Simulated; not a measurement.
# NiH (Fm-3m): converging a phonon calculation, part 2 of 3

Wanted: convergence of the phonons of NiH (Fm-3m) against cost.

DFT PBEsol, scalar-relativistic, plane waves, PAW; PAW set soft_1.

So far, highest frequency on the path or at a solved wavevector (cm⁻¹): step 3 (the dispersion) 975; step 4 (q mesh 2×2×2) 975; step 6 (k-mesh 24×24×24, q mesh 6×6×6) 973. The relaxed cell has a = 3.670 Å (conventional setting).

## (7) The series together

Times are for 4 threads of AMD EPYC 9R14 (Zen 4), shared host. The runs compared:

```csv
no.,q mesh,k-mesh,mean frequency (cm⁻¹),lowest frequency on the path (cm⁻¹),time,memory (GiB)
1,2×2×2,20×20×20,467.9,0,25 s,1.4
2,3×3×3,21×21×21,461.8,0,87 s,2.6
3,6×6×6,24×24×24,461.9,0,17 min,6.1
```

The runs together. The phonon density of states by wavenumber; read off at these points; values in 1/cm⁻¹/cell:

```csv
wavenumber (cm⁻¹),"2×2×2, 20×20×20","3×3×3, 21×21×21","6×6×6, 24×24×24"
50.0,6.0e-4,7.3e-4,8.2e-4
100.0,0.00368,0.00429,0.00449
150.0,0.0222,0.0226,0.0229
175.0,0.0261,0.0255,0.0245
200.0,0.0161,0.0167,0.0166
250.0,0.0252,0.0253,0.0250
300.0,4.5e-5,0,4.5e-5
350.0,0,0,0
400.0,0,0,0
450.0,0,0,0
500.0,0,0,0
550.0,0,0,0
600.0,6.5e-4,0.00118,0.00202
650.0,0.00623,0.0131,0.0119
685.0,0.0337,0.0177,0.0168
700.0,0.0183,0.0264,0.0245
750.0,0.0116,0.00218,0.00378
800.0,0.0102,0.00557,0.00732
850.0,0.00653,0.00656,0.00658
900.0,0.00313,0.00360,0.00311
950.0,0.00139,8.8e-4,9.8e-4
```

The runs together, line C_V. Table of C_V by temperature; values in J/mol-atom/K:

```csv
temperature (K),"2×2×2, 20×20×20","3×3×3, 21×21×21","6×6×6, 24×24×24"
0,0,0,0
50,2.10,2.21,2.24
100,7.00,7.12,7.12
150,10.0,10.1,10.1
200,12.4,12.5,12.5
250,14.5,14.7,14.7
300,16.4,16.5,16.5
350,17.9,18.0,18.0
400,19.1,19.2,19.2
450,20.0,20.1,20.1
500,20.8,20.8,20.8
550,21.4,21.4,21.4
600,21.9,21.9,21.9
650,22.3,22.3,22.3
700,22.6,22.6,22.6
750,22.9,22.9,22.9
800,23.1,23.1,23.1
850,23.3,23.3,23.3
900,23.5,23.5,23.5
950,23.6,23.6,23.6
1000,23.7,23.8,23.7
```

## (8) Another k mesh, k-mesh 6×6×6, q mesh 2×2×2

The k mesh is changed to 6×6×6 on a small fixed q mesh, to find the coarsest that serves.

input.yaml

```yaml
crystal:
  lattice:
    - [0.0, 1.8349658991, 1.8349658991]
    - [1.8349658991, 0.0, 1.8349658991]
    - [1.8349658991, 1.8349658991, 0.0]
  atoms:
    - { symbol: Ni, position: [0.0, 0.0, 0.0] }
    - { symbol: H, position: [0.5, 0.5, 0.5] }
kpoints:
  mp_grid: { grid: [6, 6, 6] }
hamiltonian:
  xc: pbesol
  pseudopotentials: { kind: paw, paw: { folder: soft_1 }, xc_functional: pbe }
scf:
  occupations: { method: methfessel_paxton, width: 0.2 }
output:
  eigenvalues: true
phonons:
  method: dfpt
  qmesh: [2, 2, 2]
  temperatures: { t_max: 1000, t_step: 50 }
  qpath:
    path:
      - [[0.0, 0.0, 0.0], [0.5, 0.0, 0.5], [0.625, 0.25, 0.625]]
      - [[0.375, 0.375, 0.75], [0.0, 0.0, 0.0], [0.5, 0.5, 0.5], [0.5, 0.25, 0.75], [0.5, 0.0, 0.5]]
    npoints: 10
```

On the command line:

```
$ dft run input.yaml --threads 4 --pin off --max-ram 10240MiB --backend cpu --events-out ev --progress --plain --runs-dir out
```

Numbers of over 12 decimals in the logs are rounded to 6 here.

What it wrote:

```text
[...]
Crystal: 2 atoms, lattice volume = 12.357 Å³
Basis set: ecut = 420 eV, 259 PW (Γ), exchange–correlation on 36×36×36 points (8 copies of the dense FFT grid, shifted against one another)
Bands: 14, of which v1, the nominal top of the filled ones, is band 10 counted from 1 (9 counted from 0)
Symmetry: 48 space group operations
k-points: 16 of 216
[...]
SCF iter   1: F=—  HF=-5820.866302 eV  |F-HF|=—  |Δ(HF+E_count)|=         —  Δρ=2.59e-2  dr2=5.20e-2  ethr=3.10e-3  ⟨swp⟩=3.7  Hψ=984  notcnv=0
[...]
SCF iter   7: F=-5820.830261 eV  HF=-5820.830261 eV  |F-HF|=4.55e-12  |Δ(HF+E_count)|=  2.18e-11  S|Δr|=    0.00e0  Δρ=2.62e-7  dr2=3.81e-12  ethr=1.00e-12  ⟨swp⟩=6.7  Hψ=1030  notcnv=0
SCF 1 converged in 7 iterations: F = -5820.830261 eV  dr2 = 3.81e-12
[...]
SCF converged after 7 iterations
[...]
Free energy (F): -5820.830261 eV
[...]
Internal energy: -5820.827395 eV  (E = F + TS)
E sigma→0 (E₀):  -5820.829545 eV
Entropy (-TS):   -0.002867 eV (-1.433 meV/atom)
Fermi energy:    17.259925 eV
[...]
--- Band table (eV; the first three rows and the last of 16) ---
  k-point 0: bands = [... 6 lower, 15.1190, 15.1190, 15.9979, 15.9979, 32.3131, 38.3408, 38.5086, 38.5086]
  k-point 1: bands = [... 6 lower, 15.2580, 15.2580, 15.9475, 15.9475, 28.5558, 34.8209, 37.9666, 37.9666]
  k-point 2: bands = [... 6 lower, 15.0529, 15.0529, 16.3992, 16.3992, 23.3468, 31.3977, 37.6417, 37.6417]
  k-point 15: bands = [... 6 lower, 14.9550, 16.0329, 16.9769, 20.5830, 20.6717, 24.8068, 25.5174, 37.6971]
[...]
ASR residual: 1.519e-4 → 0.000e0 eV/Å²; symmetrization residual: 1.182e-8 eV/Å²
  ASR residual per site (eV/Å²): 1.52e-4 6.03e-7
  Γ frequencies (cm⁻¹): 0.00 0.00 0.00 646.93 646.93 646.93
--- Phonons (arbitrary-q DFPT): 3 irreducible q on the 2×2×2 mesh ---
[...]
interpolated dispersion: 62 rows × 6 modes
[...]
```

Elapsed: 1.8 s, on 4 threads of AMD EPYC 9R14 (Zen 4), shared host; peak memory 0.5 GiB; 5.4 s of CPU time.

The run finished; it serves as a test, and its numbers are not taken as the result.

## (9) Another k mesh, k-mesh 10×10×10, q mesh 2×2×2

The k mesh is changed to 10×10×10 on a small fixed q mesh, to find the coarsest that serves.

Edit input.yaml of step 8 so:

```diff
@@ -9,3 +9,3 @@
 kpoints:
-  mp_grid: { grid: [6, 6, 6] }
+  mp_grid: { grid: [10, 10, 10] }
 hamiltonian:
```

What it wrote:

```text
[...]
Crystal: 2 atoms, lattice volume = 12.357 Å³
Basis set: ecut = 420 eV, 259 PW (Γ), exchange–correlation on 36×36×36 points (8 copies of the dense FFT grid, shifted against one another)
Bands: 14, of which v1, the nominal top of the filled ones, is band 10 counted from 1 (9 counted from 0)
Symmetry: 48 space group operations
k-points: 47 of 1000
[...]
SCF iter   1: F=—  HF=-5820.894225 eV  |F-HF|=—  |Δ(HF+E_count)|=         —  Δρ=2.45e-2  dr2=4.53e-2  ethr=3.10e-3  ⟨swp⟩=3.4  Hψ=2880  notcnv=0
[...]
SCF iter   7: F=-5820.859742 eV  HF=-5820.859742 eV  |F-HF|=3.64e-12  |Δ(HF+E_count)|=  3.82e-11  S|Δr|=    0.00e0  Δρ=1.48e-7  dr2=1.05e-12  ethr=1.00e-12  ⟨swp⟩=5.3  Hψ=3154  notcnv=0
SCF 1 converged in 7 iterations: F = -5820.859742 eV  dr2 = 1.05e-12
[...]
SCF converged after 7 iterations
[...]
Free energy (F): -5820.859742 eV
[...]
Internal energy: -5820.857769 eV  (E = F + TS)
E sigma→0 (E₀):  -5820.859249 eV
Entropy (-TS):   -0.001974 eV (-0.987 meV/atom)
Fermi energy:    17.297052 eV
[...]
--- Band table (eV; the first three rows and the last of 47) ---
  k-point 0: bands = [... 6 lower, 15.1069, 15.1069, 15.9820, 15.9820, 32.3017, 38.3453, 38.5031, 38.5031]
  k-point 1: bands = [... 6 lower, 15.1791, 15.1791, 15.9410, 15.9410, 30.6459, 36.5292, 38.2480, 38.2480]
  k-point 2: bands = [... 6 lower, 15.2467, 15.2467, 15.9704, 15.9704, 27.4275, 34.0139, 37.8352, 37.8352]
  k-point 46: bands = [... 6 lower, 14.6293, 15.8521, 16.9627, 20.5669, 21.3634, 23.9100, 25.2554, 39.0731]
[...]
ASR residual: 9.534e-5 → 0.000e0 eV/Å²; symmetrization residual: 1.406e-8 eV/Å²
  ASR residual per site (eV/Å²): 9.53e-5 4.44e-6
  Γ frequencies (cm⁻¹): 0.00 0.00 0.00 604.84 604.84 604.84
--- Phonons (arbitrary-q DFPT): 3 irreducible q on the 2×2×2 mesh ---
[...]
interpolated dispersion: 62 rows × 6 modes
[...]
```

Wall time 4.3 s (4 threads); peak memory 0.58 GiB; 15 s of CPU time.

The run finished; it serves as a test, and its numbers are not taken as the result.

## (10) Another k mesh, k-mesh 16×16×16, q mesh 2×2×2

The k mesh is changed to 16×16×16 on a small fixed q mesh, to find the coarsest that serves.

Edit input.yaml of step 9 so:

```diff
@@ -9,3 +9,3 @@
 kpoints:
-  mp_grid: { grid: [10, 10, 10] }
+  mp_grid: { grid: [16, 16, 16] }
 hamiltonian:
```

What it wrote:

```text
[...]
Crystal: 2 atoms, lattice volume = 12.357 Å³
Basis set: ecut = 420 eV, 259 PW (Γ), exchange–correlation on 36×36×36 points (8 copies of the dense FFT grid, shifted against one another)
Bands: 14, of which v1, the nominal top of the filled ones, is band 10 counted from 1 (9 counted from 0)
Symmetry: 48 space group operations
k-points: 145 of 4096
[...]
k-point 144: bands = [... 6 lower, 14.2273, 15.7354, 16.9570, 20.5064, 22.6029, 22.6029, 25.1130, 40.1064]
[...]
ASR residual: 1.013e-4 → 0.000e0 eV/Å²; symmetrization residual: 4.106e-8 eV/Å²
  ASR residual per site (eV/Å²): 1.01e-4 5.48e-6
  Γ frequencies (cm⁻¹): 0.00 0.00 0.00 594.08 594.08 594.08
--- Phonons (arbitrary-q DFPT): 3 irreducible q on the 2×2×2 mesh ---
[...]
interpolated dispersion: 62 rows × 6 modes
[...]
[key lines of the parts left out:]
SCF converged after 7 iterations
Free energy (F): -5820.862588 eV
Fermi energy:    17.217218 eV
```

It took 14 s on 4 threads; peak memory 0.93 GiB.

The highest optical mode at the zone centre (no LO-TO term) is 594.1 cm⁻¹, +0.3 cm⁻¹ against the base run.

## (11) Another k mesh, q mesh 2×2×2

The k mesh is changed to 20×20×20 on a small fixed q mesh, to find the coarsest that serves.

Edit input.yaml of step 10 so:

```diff
@@ -9,3 +9,3 @@
 kpoints:
-  mp_grid: { grid: [16, 16, 16] }
+  mp_grid: { grid: [20, 20, 20] }
 hamiltonian:
```

What it wrote:

```text
[...]
Crystal: 2 atoms, lattice volume = 12.357 Å³
Basis set: ecut = 420 eV, 259 PW (Γ), exchange–correlation on 36×36×36 points (8 copies of the dense FFT grid, shifted against one another)
Bands: 14, of which v1, the nominal top of the filled ones, is band 10 counted from 1 (9 counted from 0)
Symmetry: 48 space group operations
k-points: 256 of 8000
[...]
k-point 255: bands = [... 6 lower, 14.2270, 15.7351, 16.9565, 20.5062, 22.6027, 22.6027, 25.1129, 40.1064]
[...]
ASR residual: 9.957e-5 → 0.000e0 eV/Å²; symmetrization residual: 4.170e-8 eV/Å²
  ASR residual per site (eV/Å²): 9.96e-5 4.62e-6
  Γ frequencies (cm⁻¹): 0.00 0.00 0.00 593.74 593.74 593.74
--- Phonons (arbitrary-q DFPT): 3 irreducible q on the 2×2×2 mesh ---
[...]
interpolated dispersion: 62 rows × 6 modes
[...]
[key lines of the parts left out:]
SCF converged after 7 iterations
Free energy (F): -5820.861642 eV
Fermi energy:    17.208886 eV
```

Elapsed: 25 s, on 4 threads; peak memory 1.4 GiB; 90 s of CPU time.

Frequencies (cm⁻¹) solved at each irreducible wavevector; negative means imaginary. Frequencies by wavevector, by row:

```csv
q in reciprocal lattice units,star,mode 1,mode 2,mode 3,mode 4,mode 5,mode 6
0 0 0,1,0,0,0,593.7,593.7,593.7
0 0 -0.5,4,148.4,148.4,291,729.3,729.3,975.1
0 -0.5 -0.5,3,189.2,189.2,252.5,645.9,645.9,786.7
```

The highest optical mode at the zone centre (no LO-TO term) is 593.7 cm⁻¹, +0.0 cm⁻¹ against the base run.

## (12) Another k mesh, k-mesh 30×30×30, q mesh 2×2×2

The k mesh is changed to 30×30×30 on a small fixed q mesh, to find the coarsest that serves.

Edit input.yaml of step 11 so:

```diff
@@ -9,3 +9,3 @@
 kpoints:
-  mp_grid: { grid: [20, 20, 20] }
+  mp_grid: { grid: [30, 30, 30] }
 hamiltonian:
```

What it wrote:

```text
[...]
Crystal: 2 atoms, lattice volume = 12.357 Å³
Basis set: ecut = 420 eV, 259 PW (Γ), exchange–correlation on 36×36×36 points (8 copies of the dense FFT grid, shifted against one another)
Bands: 14, of which v1, the nominal top of the filled ones, is band 10 counted from 1 (9 counted from 0)
Symmetry: 48 space group operations
k-points: 752 of 27000
[...]
k-point 751: bands = [... 6 lower, 14.3503, 15.7492, 16.9575, 20.5135, 22.1811, 23.0321, 25.1287, 39.9758]
[...]
ASR residual: 9.384e-5 → 0.000e0 eV/Å²; symmetrization residual: 2.270e-8 eV/Å²
  ASR residual per site (eV/Å²): 9.38e-5 4.35e-6
  Γ frequencies (cm⁻¹): 0.00 0.00 0.00 595.96 595.96 595.96
--- Phonons (arbitrary-q DFPT): 3 irreducible q on the 2×2×2 mesh ---
[...]
interpolated dispersion: 62 rows × 6 modes
[...]
[key lines of the parts left out:]
SCF converged after 7 iterations
Free energy (F): -5820.861351 eV
Fermi energy:    17.217918 eV
```

Elapsed: 80 s, on 4 threads; peak memory 3.6 GiB.

The highest optical mode at the zone centre (no LO-TO term) is 596.0 cm⁻¹, +2.2 cm⁻¹ against the base run.

## (13) Comparing the runs

Times are for 4 threads of AMD EPYC 9R14 (Zen 4), shared host. The runs compared:

```csv
no.,k-mesh,lowest mode on the q mesh (acoustic modes at Γ apart) (cm⁻¹),highest frequency on the path or at a solved wavevector (cm⁻¹),time,memory (GiB)
1,16×16×16,148.8,981.1,14 s,0.93
2,20×20×20,148.4,975.1,25 s,1.4
3,30×30×30,148.0,973.2,80 s,3.6
```

The runs together. Table of phonon density of states by wavenumber; read off at these points; values in 1/cm⁻¹/cell:

```csv
wavenumber (cm⁻¹),16×16×16,20×20×20,30×30×30
50.0,6.0e-4,6.0e-4,6.1e-4
100.0,0.00365,0.00368,0.00371
150.0,0.0220,0.0222,0.0224
175.0,0.0261,0.0261,0.0261
200.0,0.0163,0.0161,0.0159
250.0,0.0252,0.0252,0.0251
300.0,6.0e-5,4.5e-5,5.0e-5
350.0,0,0,0
400.0,0,0,0
450.0,0,0,0
500.0,0,0,0
550.0,0,0,0
600.0,6.2e-4,6.5e-4,5.3e-4
650.0,0.00595,0.00623,0.00586
685.0,0.0337,0.0337,0.0345
700.0,0.0190,0.0183,0.0191
750.0,0.0118,0.0116,0.0116
800.0,0.01,0.0102,0.0106
850.0,0.00639,0.00653,0.00660
900.0,0.00325,0.00313,0.00311
950.0,0.00155,0.00139,0.00135
```

The runs together, line C_V. The C_V by temperature; values in J/mol-atom/K:

```csv
temperature (K),16×16×16,20×20×20,30×30×30
0,0,0,0
50,2.09,2.10,2.11
100,6.99,7.00,7.01
150,9.99,10.0,10.0
200,12.4,12.4,12.4
250,14.5,14.5,14.5
300,16.4,16.4,16.4
350,17.8,17.9,17.9
400,19.0,19.1,19.1
450,20.0,20.0,20.0
500,20.7,20.8,20.8
550,21.4,21.4,21.4
600,21.8,21.9,21.9
650,22.2,22.3,22.3
700,22.6,22.6,22.6
750,22.9,22.9,22.9
800,23.1,23.1,23.1
850,23.3,23.3,23.3
900,23.4,23.5,23.5
950,23.6,23.6,23.6
1000,23.7,23.7,23.7
```

## (14) Another cutoff, cutoff 170 eV, q mesh 2×2×2

The cutoff is set to 170 eV on a small fixed q mesh.

Edit input.yaml of step 12 so:

```diff
@@ -9,3 +9,3 @@
 kpoints:
-  mp_grid: { grid: [30, 30, 30] }
+  mp_grid: { grid: [20, 20, 20] }
 hamiltonian:
@@ -26 +26,3 @@
     npoints: 10
+basis:
+  ecutwfc: 170
```

What it wrote:

```text
Warning: basis.ecutwfc = 170 eV is below the records' recommended 420 eV, and the density's cutoff is lower with it unless basis.ecutrho_ratio is high enough to keep the records' density cutoff: compare with a run at a higher cutoff
[...]
Crystal: 2 atoms, lattice volume = 12.357 Å³
Basis set: ecut = 170 eV, 59 PW (Γ), exchange–correlation on 24×24×24 points (8 copies of the dense FFT grid, shifted against one another)
Bands: 14, of which v1, the nominal top of the filled ones, is band 10 counted from 1 (9 counted from 0)
Symmetry: 48 space group operations
k-points: 256 of 8000
[...]
SCF iter   1: F=—  HF=-5782.651487 eV  |F-HF|=—  |Δ(HF+E_count)|=         —  Δρ=5.71e-1  dr2=1.59e1  ethr=3.10e-3  ⟨swp⟩=2.1  Hψ=13317  notcnv=0
[...]
SCF iter   8: F=-5773.955763 eV  HF=-5773.955763 eV  |F-HF|=9.09e-13  |Δ(HF+E_count)|=   2.16e-9  S|Δr|=    0.00e0  Δρ=4.34e-8  dr2=1.23e-13  ethr=1.00e-12  ⟨swp⟩=4.4  Hψ=14830  notcnv=0
SCF 1 converged in 8 iterations: F = -5773.955763 eV  dr2 = 1.23e-13
[...]
SCF converged after 8 iterations
[...]
Free energy (F): -5773.955763 eV
[...]
Internal energy: -5773.957149 eV  (E = F + TS)
E sigma→0 (E₀):  -5773.956109 eV
Entropy (-TS):   0.001386 eV (0.693 meV/atom)
Fermi energy:    16.491131 eV
[...]
--- Band table (eV; the first three rows and the last of 256) ---
  k-point 0: bands = [... 6 lower, 14.0967, 14.0967, 16.1307, 16.1307, 32.3692, 38.6707, 39.6168, 39.6168]
  k-point 1: bands = [... 6 lower, 14.1204, 14.1204, 16.1376, 16.1376, 31.9277, 37.9417, 39.4059, 39.4059]
  k-point 2: bands = [... 6 lower, 14.1903, 14.1903, 16.1596, 16.1596, 30.7673, 36.5110, 38.9664, 38.9664]
  k-point 255: bands = [... 6 lower, 16.1368, 16.1368, 16.5600, 20.8577, 23.7602, 23.7602, 24.7151, 42.9840]
[...]
ASR residual: 1.362e-3 → 0.000e0 eV/Å²; symmetrization residual: 7.271e-12 eV/Å²
  ASR residual per site (eV/Å²): 1.36e-3 3.91e-4
  Γ frequencies (cm⁻¹): 0.00 0.00 0.00 1610.42 1610.42 1610.42
--- Phonons (arbitrary-q DFPT): 3 irreducible q on the 2×2×2 mesh ---
[...]
interpolated dispersion: 62 rows × 6 modes
[...]
```

Wall time 8.7 s (4 threads); peak memory 1 GiB.

The run finished; it serves as a test, and its numbers are not taken as the result.

## (15) Another cutoff, cutoff 230 eV, q mesh 2×2×2

The cutoff is set to 230 eV on a small fixed q mesh.

Edit input.yaml of step 14 so:

```diff
@@ -27,2 +27,2 @@
 basis:
-  ecutwfc: 170
+  ecutwfc: 230
```

What it wrote:

```text
[...]
Crystal: 2 atoms, lattice volume = 12.357 Å³
Basis set: ecut = 230 eV, 113 PW (Γ), exchange–correlation on 30×30×30 points (8 copies of the dense FFT grid, shifted against one another)
Bands: 14, of which v1, the nominal top of the filled ones, is band 10 counted from 1 (9 counted from 0)
Symmetry: 48 space group operations
k-points: 256 of 8000
[...]
SCF iter   1: F=—  HF=-5815.130953 eV  |F-HF|=—  |Δ(HF+E_count)|=         —  Δρ=7.41e-2  dr2=1.60e-1  ethr=3.10e-3  ⟨swp⟩=3.1  Hψ=14007  notcnv=0
[...]
SCF iter   7: F=-5814.863575 eV  HF=-5814.863575 eV  |F-HF|=9.09e-13  |Δ(HF+E_count)|=  8.73e-11  S|Δr|=    0.00e0  Δρ=9.79e-8  dr2=7.55e-13  ethr=1.00e-12  ⟨swp⟩=4.5  Hψ=15455  notcnv=0
SCF 1 converged in 7 iterations: F = -5814.863575 eV  dr2 = 7.55e-13
[...]
SCF converged after 7 iterations
[...]
Free energy (F): -5814.863575 eV
[...]
Internal energy: -5814.866928 eV  (E = F + TS)
E sigma→0 (E₀):  -5814.864413 eV
Entropy (-TS):   0.003353 eV (1.676 meV/atom)
Fermi energy:    16.697096 eV
[...]
--- Band table (eV; the first three rows and the last of 256) ---
  k-point 0: bands = [... 6 lower, 14.5624, 14.5624, 15.2998, 15.2998, 32.0780, 38.2348, 38.6151, 38.6151]
  k-point 1: bands = [... 6 lower, 14.6691, 14.6691, 15.4824, 15.4824, 31.6443, 37.6884, 38.5687, 38.5687]
  k-point 2: bands = [... 6 lower, 14.6939, 14.6939, 15.4481, 15.4481, 30.4630, 36.4135, 38.3296, 38.3296]
  k-point 255: bands = [... 6 lower, 14.1031, 15.5242, 16.2898, 19.7291, 22.3327, 22.3327, 24.9403, 41.0501]
[...]
ASR residual: 3.066e-5 → 0.000e0 eV/Å²; symmetrization residual: 6.215e-8 eV/Å²
  ASR residual per site (eV/Å²): 7.05e-6 3.07e-5
  Γ frequencies (cm⁻¹): 0.00 0.00 0.00 754.25 754.25 754.25
--- Phonons (arbitrary-q DFPT): 3 irreducible q on the 2×2×2 mesh ---
[...]
interpolated dispersion: 62 rows × 6 modes
[...]
zero-point energy: 0.182102 eV/cell   skipped modes (ω ≤ 0): 469, of them read as no rigid motion or as one in doubt: 466 (5.944e-1 modes/cell left out, lowest -79.58 cm⁻¹)   left out of the sums: 9.91e-2 of the cell's modes: C_V's classical limit lies that fraction below 3 k_B per atom; for a crystal, a wire or a layer, F and S can be off by more, and a phonons.interpolated_qmesh denser along its periods is the remedy for the sampling
```

It took 23 s on 4 threads; peak memory 1.1 GiB; 80 s of CPU time.

The run finished; it serves as a test, and its numbers are not taken as the result.

(Continued in part 3 of 3.)

[Logs are printed without paths, hosts, clocks, repeated set-up lines and the standing remarks that a program may print on its own settings, such as how far it seeks lower states.]

[Hosts, paths, dates, database ids (printed as entryN), source tags and the programs' standing remarks are cut or masked in the printed files.]
